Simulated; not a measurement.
# Lattice dynamics of CuCl (P6_3mc), part 3 of 3

Aim: the vibrations of CuCl (P6_3mc), their spectra, and whether the structure is stable.

DFT PBEsol, scalar-relativistic, plane waves, PAW; PAW set soft_1.

So far. Step 4 (Relaxing to small forces for the phonons): The largest force component left is 0.27 meV/Å and the pressure is -0.001 GPa, within the tolerances set. The cell now holds 18.49 Å³/atom. Step 5 (Linear response at the zone centre): Before it was imposed, the acoustic sum rule was missed by 1.0e-4 eV/Å² and the charge sum rule by 0.0010 e. Small misses are needed for a sound result but don't prove that mesh and cutoff are converged. The relaxed cell has a = 3.717, c = 6.183 Å (conventional setting).

## 6. Response at finite wavevector

Stability and thermal properties need the whole zone. Linear response on a 2×2×2 q mesh gives force constants as far as a supercell of that size would, and the tensors from the zone-centre run are typed in so that the long-range dipole term is interpolated apart.

input.yaml reads:

```yaml
crystal:
  lattice:
    - [3.716761596, 0.0, 0.0]
    - [-1.858380798, 3.2188099619, 0.0]
    - [0.0, 0.0, 6.1833216821]
  atoms:
    - { symbol: Cu, position: [0.3333333333, 0.6666666667, 0.0086890026] }
    - { symbol: Cu, position: [0.6666666667, 0.3333333333, 0.5086890026] }
    - { symbol: Cl, position: [0.3333333333, 0.6666666667, 0.3763109974] }
    - { symbol: Cl, position: [0.6666666667, 0.3333333333, 0.8763109974] }
kpoints:
  mp_grid: { grid: [12, 12, 6] }
hamiltonian:
  xc: pbesol
  pseudopotentials: { kind: paw, paw: { folder: soft_1 }, xc_functional: pbe }
scf:
  occupations: { method: fixed }
output:
  eigenvalues: true
phonons:
  method: dfpt
  qmesh: [2, 2, 2]
  temperatures: { t_max: 1000, t_step: 50 }
  qpath:
    path:
      - [[0.0, 0.0, 0.0], [0.5, 0.0, 0.0], [0.33333333, 0.33333333, 0.0], [0.0, 0.0, 0.0], [0.0, 0.0, 0.5], [0.5, 0.0, 0.5], [0.33333333, 0.33333333, 0.5], [0.0, 0.0, 0.5]]
      - [[0.5, 0.0, 0.5], [0.5, 0.0, 0.0]]
      - [[0.33333333, 0.33333333, 0.5], [0.33333333, 0.33333333, 0.0]]
    npoints: 10
  non_analytic_term:
    high_frequency_dielectric_tensor: [[5.3564, 0.0, 0.0], [0.0, 5.3564, 0.0], [0.0, 0.0, 5.6475]]
    born_effective_charges:
      - { species: Cu, tensor: [[1.0048, 0.0, 0.0], [0.0, 1.0048, 0.0], [0.0, 0.0, 1.0602]] }
      - { species: Cu, tensor: [[1.0048, 0.0, 0.0], [0.0, 1.0048, 0.0], [0.0, 0.0, 1.0602]] }
      - { species: Cl, tensor: [[-1.0048, 0.0, 0.0], [0.0, -1.0048, 0.0], [0.0, 0.0, -1.0602]] }
      - { species: Cl, tensor: [[-1.0048, 0.0, 0.0], [0.0, -1.0048, 0.0], [0.0, 0.0, -1.0602]] }
    source: "zone-centre run at this cell"
```

On the command line:

```sh
> dft run input.yaml --threads 4 --pin off --max-ram 10240MiB --backend cpu --events-out ev --progress --plain --runs-dir out
```

Numbers of over 12 decimals in the logs are rounded to 6 here.

The log of the run:

```text
Warning: phonons: the dynamical matrix that this run interpolates holds no multipole term above the dipole-dipole one, and a site of this crystal is no centre of inversion, so its interpolated transverse optical and acoustic branches and sound speeds can stay off near Gamma, and the density of states and the thermodynamics with them. What a run solves at a wave vector of phonons.qpoints, Gamma apart, where the deck admits one, is free of this, and under fd what a larger phonons.supercell samples
[...]
Crystal: 4 atoms, lattice volume = 73.974 Å³
Basis set: ecut = 420 eV, 1425 PW (Γ), exchange–correlation on 50×50×96 points (8 copies of the dense FFT grid, shifted against one another)
Bands: 32, of which v1, the nominal top of the filled ones, is band 26 counted from 1 (25 counted from 0)
Symmetry: 12 space group operations
k-points: 76 of 864 (time reversal used)
[...]
SCF iter   1: F=—  HF=-15302.089425 eV  |F-HF|=—  |Δ(HF+E_count)|=         —  Δρ=9.44e-2  dr2=5.79e0  ethr=3.10e-3  ⟨swp⟩=5.2  Hψ=9093  notcnv=0  defer=298
[...]
SCF iter  13: F=-15300.643361 eV  HF=-15300.643361 eV  |F-HF|=1.82e-12  |Δ(HF+E_count)|=  2.73e-11  Δρ=3.16e-8  dr2=8.70e-13  ethr=1.00e-12  ⟨swp⟩=13.0  Hψ=15767  notcnv=0
SCF 1 converged in 13 iterations: F = -15300.643361 eV  dr2 = 8.70e-13
[...]
NSCF: frozen V_eff on 76 k-points
[...]
DFPT response loops at q = (0, 0, 0) (fractional): preconditioner auto → Resta (q_TF=auto, 2.573 Å⁻¹)  ε∞=10.0 (no band partly filled); β = 1.00, the filter's whole step (`scf.mixing.beta` (0.50) is not read by the response loops at its default; to damp them type it under 1.00, their step now; it binds the ground state too); Broyden in place of MSR1
[...]
SCF converged after 13 iterations
Free energy (F): -15300.643361 eV
[...]
Internal energy: -15300.643361 eV  (E = F + TS)
E sigma→0 (E₀):  -15300.643361 eV
Fermi energy:    8.033472 eV
[...]
--- Band table (eV; the first three rows and the last of 76) ---
  k-point 0: bands = [... 22 lower, 7.3416, 7.9700, 8.0335, 8.0335, 8.6302, 10.9206, 14.5873, 14.6898, ... 2 higher]
  k-point 1: bands = [... 22 lower, 7.3792, 7.7190, 7.9803, 7.9803, 9.0424, 10.8960, 14.3721, 14.7115, ... 2 higher]
  k-point 2: bands = [... 22 lower, 7.4901, 7.4901, 7.8393, 7.8393, 9.7618, 10.7732, 13.9941, 14.2413, ... 2 higher]
  k-point 75: bands = [... 22 lower, 6.6989, 6.6989, 7.0943, 7.0943, 12.4772, 12.4772, 13.5367, 13.5367, ... 2 higher]
--- Phonons (Γ-DFPT): 4 representative perturbations + reference (Σ response iterations 14) ---
  ASR residual: 1.976e-5 → 0.000e0 eV/Å²; symmetrization residual: 1.601e-6 eV/Å²
  ASR residual per site (eV/Å²): 1.18e-5 1.18e-5 1.98e-5 1.98e-5
[...]
--- Phonons (arbitrary-q DFPT): 4 irreducible q on the 2×2×2 mesh ---
  q = [0.0000, 0.0000, 0.0000] (star 1, of the zone-centre solve; hermiticity 5.24e-7, symmetrization 3.35e-13): -0.00 -0.00 0.00 36.46 36.46 120.58 167.26 167.26 184.64 196.58 196.58 274.29
  q = [0.0000, 0.0000, -0.5000] (star 1, 4 solved perturbations in 684 linear systems a pass and spin channel, the states on 242 of 864 k-point pairs; hermiticity 1.48e-6, symmetrization 2.43e-12): 30.98 30.98 30.98 30.98 99.08 99.08 182.64 182.64 182.64 182.64 243.18 243.18
  q = [0.0000, -0.5000, 0.0000] (star 3, 6 solved perturbations on 242 of 864 k-point pairs; hermiticity 9.51e-7, symmetrization 3.90e-12): 32.78 44.53 47.40 54.39 109.13 125.63 199.39 225.02 230.11 249.06 249.17 262.78
[...]
sum rule: each row above includes the acoustic sum rule's correction from the zone centre's row sums; it moved no ω² by more than (0.39 cm⁻¹)²
  mesh force constants: q→R imaginary residual 4.62e-18; ASR residual 1.976e-5 → 0.000e0 eV/Å²; symmetrization residual 6.217e-15 eV/Å²
  interpolated dispersion: 94 rows × 12 modes
  density of states and harmonic sums: on the 20×20×10 q-mesh, interpolated from the force constants of a 2×2×2 supercell (with the dipole–dipole term of supplied tensors)
  largest difference from the sums on the solved wave vectors: F 7.00e-2 eV, S 1.02e-4 and C_V 3.22e-5 eV/K
  zero-point energy: 0.109397 eV/cell   skipped modes (ω ≤ 0): 3   left out of the sums: 6.25e-5 of the cell's modes: C_V's classical limit lies that fraction below 3 k_B per atom; for a crystal, a wire or a layer, F and S can be off by more, and a phonons.interpolated_qmesh denser along its periods is the remedy for the sampling
```

Run time: 5.4 min. Hardware: 4 threads of Arm Neoverse V1, shared host; peak memory 1.5 GiB.

This step gave:

```yaml
sum_rule_residual_before_enforcement: 1.98e-5 eV/Å²
lowest_frequency_on_the_path: 0 cm⁻¹
highest_frequency_on_the_path_or_at_a_solved_wavevector: 274.3 cm⁻¹
lowest_mode_on_the_q_mesh_acoustic_modes_at_gamma_apart: 30.98 cm⁻¹
```

Frequencies (cm⁻¹) solved at each irreducible wavevector; negative means imaginary. Frequencies by wavevector, by row:

| q in reciprocal lattice units | star | mode 1 | mode 2 | mode 3 | mode 4 | mode 10 | mode 11 | mode 12 |
| --- | --- | --- | --- | --- | --- | --- | --- | --- |
| 0 0 0 | 1 | 0 | 0 | 0 | 36.5 | 196.6 | 196.6 | 274.3 |
| 0 0 -0.5 | 1 | 31 | 31 | 31 | 31 | 182.6 | 243.2 | 243.2 |
| 0 -0.5 0 | 3 | 32.8 | 44.5 | 47.4 | 54.4 | 249.1 | 249.2 | 262.8 |
| 0 -0.5 -0.5 | 3 | 41.9 | 41.9 | 43.3 | 43.3 | 231.4 | 259.8 | 259.8 |

Interpolated from a 2×2×2 q mesh, rough between the solved points, with the LO-TO term (at Γ the limit along the path; where Γ stands inside the path, tables give the limit on arrival). The phonon branches at the labelled points (cm⁻¹):

| point | branch 1 | branch 2 | branch 3 | branch 4 | branch 9 | branch 10 | branch 11 | branch 12 |
| --- | --- | --- | --- | --- | --- | --- | --- | --- |
| Γ | 0 | 0 | 0 | 36 | 197 | 197 | 198 | 274 |
| halfway | 25 | 27 | 41 | 64 | 214 | 221 | 229 | 267 |
| M | 33 | 44 | 47 | 54 | 230 | 249 | 249 | 263 |
| halfway | 44 | 44 | 52 | 63 | 233 | 245 | 249 | 260 |
| K | 42 | 42 | 63 | 70 | 234 | 242 | 242 | 258 |
| halfway | 30 | 39 | 53 | 58 | 215 | 230 | 232 | 265 |
| Γ | 0 | 0 | 0 | 36 | 197 | 197 | 198 | 274 |
| halfway | 19 | 19 | 36 | 36 | 193 | 193 | 222 | 265 |
| A | 31 | 31 | 31 | 31 | 183 | 183 | 243 | 243 |
| halfway | 38 | 38 | 51 | 51 | 217 | 217 | 243 | 243 |
| L | 42 | 42 | 43 | 43 | 231 | 231 | 260 | 260 |
| halfway | 36 | 36 | 59 | 59 | 234 | 234 | 256 | 256 |
| H | 33 | 33 | 69 | 69 | 244 | 244 | 248 | 248 |
| halfway | 43 | 43 | 51 | 51 | 222 | 222 | 244 | 244 |
| A | 31 | 31 | 31 | 31 | 183 | 183 | 243 | 243 |
| jump to L | 42 | 42 | 43 | 43 | 231 | 231 | 260 | 260 |
| halfway | 36 | 44 | 44 | 50 | 226 | 242 | 253 | 264 |
| M | 33 | 44 | 47 | 54 | 230 | 249 | 249 | 263 |
| jump to H | 33 | 33 | 69 | 69 | 244 | 244 | 248 | 248 |
| halfway | 38 | 38 | 66 | 70 | 234 | 246 | 246 | 254 |
| K | 42 | 42 | 63 | 70 | 234 | 242 | 242 | 258 |

Tetrahedra on a 20×20×10 mesh, mean over bins of 5 cm-1. Interpolated from a 2×2×2 q mesh, rough between the solved points. Table of phonon density of states by wavenumber; read off at these points:

wavenumber (cm⁻¹), phonon density of states (1/cm⁻¹/cell) and a bar:
```
        2      0.000 
       12      0.004 #
       22      0.016 ###
       32      0.084 #################
       38      0.151 ##############################
       48      0.100 ####################
       58      0.092 ##################
       68      0.026 #####
       78      0.005 #
       88      0.009 ##
       98      0.017 ###
      102      0.026 #####
      112      0.076 ###############
      118      0.097 ###################
      122      0.082 ################
      132      0.000 
      142      0.000 
      152      0.000 
      162      0.000 
      172      0.006 #
      178      0.011 ##
      188      0.023 #####
      198      0.049 ##########
      208      0.068 ##############
      218      0.087 #################
      228      0.114 #######################
      238      0.070 ##############
      242      0.074 ###############
      248      0.086 #################
      252      0.074 ###############
      262      0.053 ###########
      272      0.005 #
```

The partial phonon density of states has structure finer than the step of the table below, so its rows give means over 10 cm⁻¹, whole bins alone (the curve runs from -10 to 292 cm⁻¹). Peaks (cm⁻¹: height): Cl 37.6: 0.0313, 225.9: 0.0979, 248.8: 0.0859; Cu 41.4: 0.119, 119.4: 0.0992, 225.9: 0.0198.

Phonopy on the run's constants, 17x17x9 mesh, Gaussian sigma 2.2 cm-1. Interpolated from a 2×2×2 q mesh, rough between the solved points. Partial phonon density of states against wavenumber; means over each step; values in 1/cm⁻¹/cell:

| wavenumber (cm⁻¹) | Cl | Cu |
| --- | --- | --- |
| 0 | 7.9e-5 | 1.4e-4 |
| 10 | 9.6e-4 | 0.00187 |
| 20 | 0.00401 | 0.00911 |
| 30 | 0.0151 | 0.0463 |
| 40 | 0.0290 | 0.113 |
| 50 | 0.0170 | 0.0763 |
| 60 | 0.0120 | 0.0649 |
| 70 | 0.00267 | 0.0154 |
| 80 | 0.00121 | 0.00468 |
| 90 | 0.00174 | 0.00908 |
| 100 | 0.00247 | 0.0200 |
| 110 | 0.00382 | 0.0584 |
| 120 | 0.00254 | 0.0814 |
| 130 | 8.3e-5 | 0.00652 |
| 140 | 0 | 0 |
| 150 | 0 | 0 |
| 160 | 3.8e-5 | 2.1e-5 |
| 170 | 0.00289 | 0.00143 |
| 180 | 0.00971 | 0.00412 |
| 190 | 0.0213 | 0.00770 |
| 200 | 0.0419 | 0.0129 |
| 210 | 0.0569 | 0.0151 |
| 220 | 0.0778 | 0.0174 |
| 230 | 0.0843 | 0.0149 |
| 240 | 0.0652 | 0.00732 |
| 250 | 0.0760 | 0.00563 |
| 260 | 0.0598 | 0.00522 |
| 270 | 0.0111 | 8.9e-4 |
| 280 | 3.2e-4 | 1.9e-5 |

Symmetry leaves 4 wavevectors to solve. The lowest mode among them, the acoustic zeros apart, lies at q = (0, 0, -0.5) and is real, 31.0 cm⁻¹.

## 7. Another isotope, element Cl, natural mass 35.45 amu

An isotope changes the mass and not the force constants, so no new electronic calculation is needed; the shifts show which modes move this element.

The same force constants with the mass of Cl changed from 35.450 to 36.966 u (phonopy, no LO-TO term). Both lists are sorted by frequency; levels can cross, so a row need not hold one and the same mode. Modes under 3 cm⁻¹ are left out. Isotope shifts, by row, the first 40 of 45 rows:

| q | rank | natural mass (cm⁻¹) | changed mass (cm⁻¹) |
| --- | --- | --- | --- |
| 0 0 0 | 4 | 36.46 | 36.28 |
| 0 0 0 | 5 | 36.46 | 36.28 |
| 0 0 0 | 6 | 120.6 | 120.4 |
| 0 0 0 | 7 | 167.3 | 165 |
| 0 0 0 | 8 | 167.3 | 165 |
| 0 0 0 | 9 | 184.6 | 182.2 |
| 0 0 0 | 10 | 196.6 | 193.5 |
| 0 0 0 | 11 | 196.6 | 193.5 |
| 0 0 0 | 12 | 274.3 | 268.9 |
| 0 0 -0.5 | 1 | 30.98 | 30.79 |
| 0 0 -0.5 | 2 | 30.98 | 30.79 |
| 0 0 -0.5 | 3 | 30.98 | 30.79 |
| 0 0 -0.5 | 4 | 30.98 | 30.79 |
| 0 0 -0.5 | 5 | 99.08 | 98.76 |
| 0 0 -0.5 | 6 | 99.08 | 98.76 |
| 0 0 -0.5 | 7 | 182.6 | 179.9 |
| 0 0 -0.5 | 8 | 182.6 | 179.9 |
| 0 0 -0.5 | 9 | 182.6 | 179.9 |
| 0 0 -0.5 | 10 | 182.6 | 179.9 |
| 0 0 -0.5 | 11 | 243.2 | 238.9 |
| 0 0 -0.5 | 12 | 243.2 | 238.9 |
| 0 -0.5 0 | 1 | 32.78 | 32.62 |
| 0 -0.5 0 | 2 | 44.53 | 44.38 |
| 0 -0.5 0 | 3 | 47.4 | 47.19 |
| 0 -0.5 0 | 4 | 54.39 | 54.23 |
| 0 -0.5 0 | 5 | 109.1 | 109 |
| 0 -0.5 0 | 6 | 125.6 | 125.6 |
| 0 -0.5 0 | 7 | 199.4 | 196.2 |
| 0 -0.5 0 | 8 | 225 | 221.3 |
| 0 -0.5 0 | 9 | 230.1 | 226.1 |
| 0 -0.5 0 | 10 | 249.1 | 244.1 |
| 0 -0.5 0 | 11 | 249.2 | 244.2 |
| 0 -0.5 0 | 12 | 262.8 | 258 |
| 0 -0.5 -0.5 | 1 | 41.85 | 41.69 |
| 0 -0.5 -0.5 | 2 | 41.85 | 41.69 |
| 0 -0.5 -0.5 | 3 | 43.3 | 43.13 |
| 0 -0.5 -0.5 | 4 | 43.3 | 43.13 |
| 0 -0.5 -0.5 | 5 | 119.7 | 119.6 |
| 0 -0.5 -0.5 | 6 | 119.7 | 119.6 |
| 0 -0.5 -0.5 | 7 | 215.7 | 212.1 |

A mode of this element alone would shift by -2.07 %. The highest zone-centre frequency without the field goes from 274.3 to 268.9 cm⁻¹ (-2.0 %). The product of the frequency ratios over all optical modes at Γ is 0.902; the product rule, (m/m′)^(3k/2) (M′/M)^(3/2) with k = 2 such atoms and M the mass of the cell, gives 0.902.

## 8. Another isotope, element Cu, natural mass 63.546 amu

The same for Cu, from 63.55 to 64.93 u.

The same force constants with the mass of Cu changed from 63.546 to 64.928 u (phonopy, no LO-TO term). Both lists are sorted by frequency; levels can cross, so a row need not hold one and the same mode. Modes under 3 cm⁻¹ are left out. Isotope shifts, by row, the first 40 of 45 rows:

| q | rank | natural mass (cm⁻¹) | changed mass (cm⁻¹) |
| --- | --- | --- | --- |
| 0 0 0 | 4 | 36.46 | 36.16 |
| 0 0 0 | 5 | 36.46 | 36.16 |
| 0 0 0 | 6 | 120.6 | 119.4 |
| 0 0 0 | 7 | 167.3 | 166.6 |
| 0 0 0 | 8 | 167.3 | 166.6 |
| 0 0 0 | 9 | 184.6 | 183.9 |
| 0 0 0 | 10 | 196.6 | 196.1 |
| 0 0 0 | 11 | 196.6 | 196.1 |
| 0 0 0 | 12 | 274.3 | 274.1 |
| 0 0 -0.5 | 1 | 30.98 | 30.74 |
| 0 0 -0.5 | 2 | 30.98 | 30.74 |
| 0 0 -0.5 | 3 | 30.98 | 30.74 |
| 0 0 -0.5 | 4 | 30.98 | 30.74 |
| 0 0 -0.5 | 5 | 99.08 | 98.17 |
| 0 0 -0.5 | 6 | 99.08 | 98.17 |
| 0 0 -0.5 | 7 | 182.6 | 182.1 |
| 0 0 -0.5 | 8 | 182.6 | 182.1 |
| 0 0 -0.5 | 9 | 182.6 | 182.1 |
| 0 0 -0.5 | 10 | 182.6 | 182.1 |
| 0 0 -0.5 | 11 | 243.2 | 242.8 |
| 0 0 -0.5 | 12 | 243.2 | 242.8 |
| 0 -0.5 0 | 1 | 32.78 | 32.5 |
| 0 -0.5 0 | 2 | 44.53 | 44.12 |
| 0 -0.5 0 | 3 | 47.4 | 46.99 |
| 0 -0.5 0 | 4 | 54.39 | 53.89 |
| 0 -0.5 0 | 5 | 109.1 | 108 |
| 0 -0.5 0 | 6 | 125.6 | 124.3 |
| 0 -0.5 0 | 7 | 199.4 | 198.9 |
| 0 -0.5 0 | 8 | 225 | 224.6 |
| 0 -0.5 0 | 9 | 230.1 | 229.7 |
| 0 -0.5 0 | 10 | 249.1 | 248.9 |
| 0 -0.5 0 | 11 | 249.2 | 249.1 |
| 0 -0.5 0 | 12 | 262.8 | 262.5 |
| 0 -0.5 -0.5 | 1 | 41.85 | 41.48 |
| 0 -0.5 -0.5 | 2 | 41.85 | 41.48 |
| 0 -0.5 -0.5 | 3 | 43.3 | 42.92 |
| 0 -0.5 -0.5 | 4 | 43.3 | 42.92 |
| 0 -0.5 -0.5 | 5 | 119.7 | 118.5 |
| 0 -0.5 -0.5 | 6 | 119.7 | 118.5 |
| 0 -0.5 -0.5 | 7 | 215.7 | 215.3 |

A mode of this element alone would shift by -1.07 %. The highest zone-centre frequency without the field goes from 274.3 to 274.1 cm⁻¹ (-0.1 %). The product of the frequency ratios over all optical modes at Γ is 0.957; the product rule, (m/m′)^(3k/2) (M′/M)^(3/2) with k = 2 such atoms and M the mass of the cell, gives 0.957.

## 9. Results

```json
{"space group after relaxation (within 0.01 Å)": "P6_3mc", "volume per atom": "18.5 Å³", "gap on the k-mesh": "0.597 eV", "highest optical mode at the zone centre (no LO-TO term)": "274 cm⁻¹", "top of the zone-centre spectrum with the field": "274 cm⁻¹", "lowest optical zone-centre mode": "36.5 cm⁻¹", "mean high-frequency dielectric constant": "5.45", "mean static dielectric constant": "7.50", "largest Born charge (third of the trace)": "1.02 e", "lowest mode on the q mesh (acoustic modes at Γ apart)": "31.0 cm⁻¹", "highest frequency on the path or at a solved wavevector": "274 cm⁻¹", "imaginary modes on the 2×2×2 q mesh": "none"}
```

The structure is a minimum as far as tested: no mode is imaginary at the 4 irreducible wavevectors of the 2×2×2 mesh, and the softest away from the acoustic zeros lies at 31 cm⁻¹. Without the field, the optical modes at Γ span 36 to 274 cm⁻¹. The highest mode in this list at Γ, 274.3 cm⁻¹, is mostly motion of Cl (95 % of the kinetic energy). The macroscopic field leaves the top of the zone-centre spectrum where it is. Lattice motion raises the mean dielectric constant from 5.453 to 7.503. The strongest infrared line is at 167 cm⁻¹. Averaged over orientations, the strongest Raman line at 532 nm and 300 K is at 36 cm⁻¹. The tensors are the static, non-resonant ones, while 532 nm light (2.33 eV) lies above the computed gap. With the field response the log warns that the k mesh is coarse for the force constants too, so the frequencies may not be converged. The q mesh stands for a supercell only 7.4 Å across, so branches between the solved wavevectors are rough. The program warns that the interpolation holds no quadrupole term, so branches close to Γ can be off in this crystal. The PAW files were made for PBE and serve the other functionals too. These are harmonic frequencies at zero temperature: anharmonic shifts, linewidths and thermal expansion are left out.

[Logs are printed without paths, hosts, clocks, repeated set-up lines and the standing remarks that a program may print on its own settings, such as how far it seeks lower states.]

[Hosts, paths, dates, database ids (printed as entryN), source tags and the programs' standing remarks are cut or masked in the printed files.]
